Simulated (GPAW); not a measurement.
# The (001) face of hcp Y (6-atom slab): surface electronic structure

Aim: the bands that angle-resolved photoemission would see on the (001) face of hcp Y (6-atom slab), and the vacuum level.

Program: GPAW 26.7.0. Level of theory: DFT, PBEsol, PAW datasets of GPAW, plane waves, scalar-relativistic. Results are calculated unless marked as measured.

### 1. The structure

It takes space group P6_3/mmc (No. 194, hexagonal). Conventional cell: a = 3.647 Å, b = 3.647 Å, c = 5.731 Å, α = 90.00°, β = 90.00°, γ = 120.00°. Nearest to Y lie 12 Y at 3.56 to 3.65 Å.

Structure file:

```cif
data_structure
_symmetry_space_group_name_H-M 'P 1'
_symmetry_Int_Tables_number 1
_cell_length_a 3.6474
_cell_length_b 3.6474
_cell_length_c 5.7306
_cell_angle_alpha 90.000
_cell_angle_beta 90.000
_cell_angle_gamma 120.000
_cell_volume 66.02
loop_
_atom_site_label
_atom_site_type_symbol
_atom_site_fract_x
_atom_site_fract_y
_atom_site_fract_z
_atom_site_occupancy
Y1 Y 0.66667 0.33333 0.75000 1
Y2 Y 0.33333 0.66667 0.25000 1
```

### 2. The crystal that the slab is cut from

The crystal itself, as given and without relaxation, is the reference for what the surface changes.

run.py reads:

```python
import json
import numpy as np
from ase import Atoms
from ase.parallel import paropen
from gpaw import GPAW, PW, FermiDirac, Mixer, MixerDif, setup_paths

setup_paths.insert(0, '.')
atoms = Atoms(['Y', 'Y'],
              cell=[[3.6474, 0.0, 0.0], [-1.8237, 3.158741, 0.0], [0.0, 0.0, 5.7306]],
              scaled_positions=[[0.666667, 0.333333, 0.75], [0.333333, 0.666667, 0.25]],
              pbc=(True, True, True))
params = dict(mode=PW(420),
              xc='PBEsol',
              kpts={'size': (6, 6, 4), 'gamma': True},
              occupations=FermiDirac(0.05),
              nbands=-4,
              maxiter=200,
              txt='gs.txt')
atoms.calc = calc = GPAW(**params)
atoms.get_potential_energy()
ef = calc.get_fermi_level()
nk, ns = len(calc.get_ibz_k_points()), calc.get_number_of_spins()
out = dict(free=atoms.get_potential_energy(force_consistent=True), ef=ef, nel=calc.get_number_of_electrons(), cell=atoms.cell[:], frac=atoms.get_scaled_positions(wrap=False),
           eig=[[calc.get_eigenvalues(k, s) for k in range(nk)] for s in range(ns)], forces=atoms.get_forces(apply_constraint=False))
with paropen('out.json', 'w') as f:
    json.dump(out, f, default=lambda a: a.tolist())
```

Command:

```sh
$ gpaw-setup -f PBEsol Y > setup.log
$ OMP_NUM_THREADS=1 mpirun -n 4 gpaw python run.py > run.log
```

Numbers of over 12 decimals in the logs are rounded to 6 here.

Log:

```text
__  _  _
 | _ |_)|_||  |
 |__||  | ||/\| - 26.7.0

units:  Angstrom and eV
cores:  4
OpenMP: True

Versions:

Paths:

Git-hashes:

OMP_NUM_THREADS: 1

Environment variables:
  GPAW_CPUPY:          False
  GPAW_DEBUG:          False
  GPAW_MPI_BACKEND:    cgpaw
  GPAW_MPI_OPTIONS:    None
  GPAW_NO_C_EXTENSION: False
  GPAW_NO_GPU_MPI:     False
  GPAW_TRACE:          False
  GPAW_USE_GPUS:       False

Input parameters:
  mode=PW(ecut=420.0),
  kpts=MonkhorstPack(size=(6, 6, 4), gamma=True),
  maxiter=200,
  nbands=-4,
  occupations=Occupations(name='fermi-dirac', width=0.05, fixmagmom=False),
  xc=XC(name='PBEsol')

Diagonalizing LCAO Hamiltonian
Converting LCAO to pw mode

           Y

        Y

Atoms  # Å, Bohr magnetons
|   | symbol |         x |        y |        z |    initial magnetic moments |
|---|--------|-----------|----------|----------|-----------------------------|
| 0 |      Y |  1.823702 | 1.052913 | 4.297950 | ( 0.0000,  0.0000,  0.0000) |
| 1 |      Y | -0.000002 | 2.105828 | 1.432650 | ( 0.0000,  0.0000,  0.0000) |

Unit cell  # Å
| periodic |         x |        y |        z |  lengths |     angles |
|----------|-----------|----------|----------|----------|------------|
|      yes |  3.647400 | 0.000000 | 0.000000 | 3.647400 |  90.000000 |
|      yes | -1.823700 | 3.158741 | 0.000000 | 3.647400 |  90.000000 |
|      yes |  0.000000 | 0.000000 | 5.730600 | 5.730600 | 120.000000 |

Number of symmetries: 2
Symmetry operations  # r_c * U_cc + t_c -> r_c
|   | kind |            matrix            |
|---|------|------------------------------|
| 0 |  E   |  1, 0, 0,  0, 1, 0,  0, 0, 1 |
| 1 |  i   | -1, 0, 0,  0,-1, 0,  0, 0,-1 |

BZ-sampling:
  Number of BZ points: 144
  Number of IBZ points: 76

  Monkhorst-Pack size: [6, 6, 4]
  Monkhorst-Pack shift: [0.083333, 0.083333, 0.125]

K-points  # in reciprocal-cell coordinates
|     |                                coordinates |     weight |
|-----|--------------------------------------------|------------|
|   0 | (  0.00000000,   0.00000000,   0.00000000) | 0.00694444 |
|   1 | (  0.00000000,   0.00000000,   0.25000000) | 0.01388889 |
|   2 | (  0.00000000,   0.00000000,   0.50000000) | 0.00694444 |
|   3 | (  0.00000000,   0.16666667,  -0.25000000) | 0.01388889 |
|   4 | (  0.00000000,   0.16666667,   0.00000000) | 0.01388889 |
|   5 | (  0.00000000,   0.16666667,   0.25000000) | 0.01388889 |
|   6 | (  0.00000000,   0.16666667,   0.50000000) | 0.01388889 |
|   7 | (  0.00000000,   0.33333333,  -0.25000000) | 0.01388889 |
|   8 | (  0.00000000,   0.33333333,   0.00000000) | 0.01388889 |
|   9 | (  0.00000000,   0.33333333,   0.25000000) | 0.01388889 |
| ... |                                            |            |
|  75 | (  0.50000000,   0.50000000,   0.50000000) | 0.00694444 |

Plane wave coefficients: 1312
Cutoff: 420.0 eV

Spin-components: 1 (collinear spins)
Bands:           15
Projectors:      12
Spin-degeneracy: 2
Datatype:        complex128

  Storage: CPU
  Wave functions: 23_110_080 bytes (5_777_520 per core)
  Projectors: 26_191_424 bytes (6_547_856 per core)

Parallelization:
  kpt:    4
  domain: 1
  band:   1

Density:
  Valence electrons: 22.0
  Components: 1
  Grid points: [18 18 28]
  Charge: 0.0  # |e|

Potential:
  Grid points: [18 18 28]

species:
  Y:
    name:    Yttrium
    Z:       39.0
    valence: 11
    core:    28
    charge:  0.0  # [|e|]
    compensation charges:
      type: gauss
      rc: 0.40  # [Å]
      lmax: 2
    cutoffs:
      filter: 2.39  # [Å]
      core: 1.70  # [Å]
    projectors
    | kind |    occ | energy [eV] | rcut [Å] |
    |------|--------|-------------|----------|
    |   4s |  2.000 |     -47.929 |    1.328 |
    |   5s |  2.000 |      -4.119 |    1.328 |
    |   4p |  6.000 |     -27.892 |    1.318 |
    |   5p |  0.000 |      -1.425 |    1.318 |
    |   4d |  1.000 |      -2.527 |    1.286 |
    |    d |        |      24.684 |    1.286 |

    Using partial waves for Y as LCAO basis

Reference energy: -184074.877445  # eV

eigensolver:
  PPCG
  Converge bands: occupied
  niter=2

density mixing:
  MSR1-Mixer
  Pratt-step length: 0.05
  Maximum mixing coefficient: 0.75
  Old densities: 10
  SVD Regularization: 0.005
  Good broyden scale: 1.0
  Trust region scale: 1.0
  Backstep threshold: 4.0
  History deletion threshold: 6.0
  Fourier metric: weight=20.0, sigma=0.015

occupation numbers:
  Fermi-Dirac:
    width: 0.0500  # eV

poisson solver:
  ecut: 3360.0  # eV

xc functional:
  name: PBEsol with 2 nearest neighbor stencil

Initialization done in: 1.638 s

convergence criteria:
- Maximum [total energy] change in last 3 cyles: 0.0005 eV / valence electron
- Maximum integral of absolute [dens]ity change: 0.0001 electrons / valence electron
- Maximum integral of absolute [eigenst]ate change: 4e-08 eV^2 / valence electron
maximum number of iterations: 200

SCF iterations
|iter     |     time |      energy | eigst |  dens |
|---------|----------|-------------|-------|-------|
|iter:   1|       0s |  -10.255366 | -0.35 |       |
|iter:   2|       0s |  -10.230824 | -2.79 | -1.41 |
|iter:   3|       1s |  -10.100093 | -1.51 | -1.43 |
|iter:   4|       1s |  -10.103974 | -3.18 | -2.03 |
|iter:   5|       2s |  -10.105158c| -4.25 | -2.36 |
|iter:   6|       2s |  -10.105168c| -5.83 | -3.61 |
|iter:   7|       3s |  -10.105171c| -6.82 | -4.06c|
|iter:   8|       3s |  -10.105171c| -7.73c| -4.98c|

Converged in 8 steps
SCF loop duration: 4.101 s (0.513 s/step)
Energy contributions relative to reference atoms: (reference = -184074.877445)

Energy contributions:
  Kinetic:          -1.026482
  Coulomb:           1.995377
  Zero:             -0.374175
  External:          0.000000
  Xc:              -10.684183
  Entropy:          -0.031418
  Spinorbit:         0.000000
  ----------------------------
  Free energy:     -10.120880
  Extrapolated:    -10.105171

dipole moment: (0.000000, 0.000001, 0.000001)  # |e|*Ang

Fermi level: 6.315
Eigenvalues  # (at kpt = [0.000, 0.000, 0.000])
| band index |      eig [eV] | occ [0-2] |
|------------|---------------|-----------|
|          0 |       -36.325 |     2.000 |
|        ... |               |           |
|          2 |       -16.640 |     2.000 |
|          3 |       -16.178 |     2.000 |
|          4 |       -16.178 |     2.000 |
|          5 |       -16.090 |     2.000 |
|          6 |       -16.090 |     2.000 |
|          7 |       -16.052 |     2.000 |
|          8 |         1.615 |     2.000 |
|          9 |         4.422 |     2.000 |
|         10 |         7.131 |     0.000 |
|         11 |         8.010 |     0.000 |
|         12 |         8.010 |     0.000 |
|         13 |         8.299 |     0.000 |
|         14 |         8.605 |     0.000 |

No gap
No difference between direct/indirect transitions

Forces  # eV/Ang
|        x |        y |        z |
|----------|----------|----------|
| -0.00001 |  0.00000 | -0.00000 |  # Y    0
|  0.00001 | -0.00000 |  0.00000 |  # Y    1

Force computation time: 0.033  # s
```

Run time: 7.6 s. Hardware: 4 MPI ranks of Intel Xeon Platinum 8488C (Sapphire Rapids), shared host; 30 s of CPU time.

Numbers from this step:

```yaml
free_energy: -10.12 eV
fermi_energy: 6.315 eV
```

[end of part 1 of 3]

[Logs are printed without paths, hosts, clocks, repeated set-up lines and the standing remarks that a program may print on its own settings, such as how far it seeks lower states.]

[Hosts, paths, dates, database ids (printed as entryN), source tags and the programs' standing remarks are cut or masked in the printed files.]

[Maps of the electrostatic potential energy from the unnamed code leave out the sawtooth potential of an applied field or a dipole correction, so their vacuum need not be flat; work functions include it.]
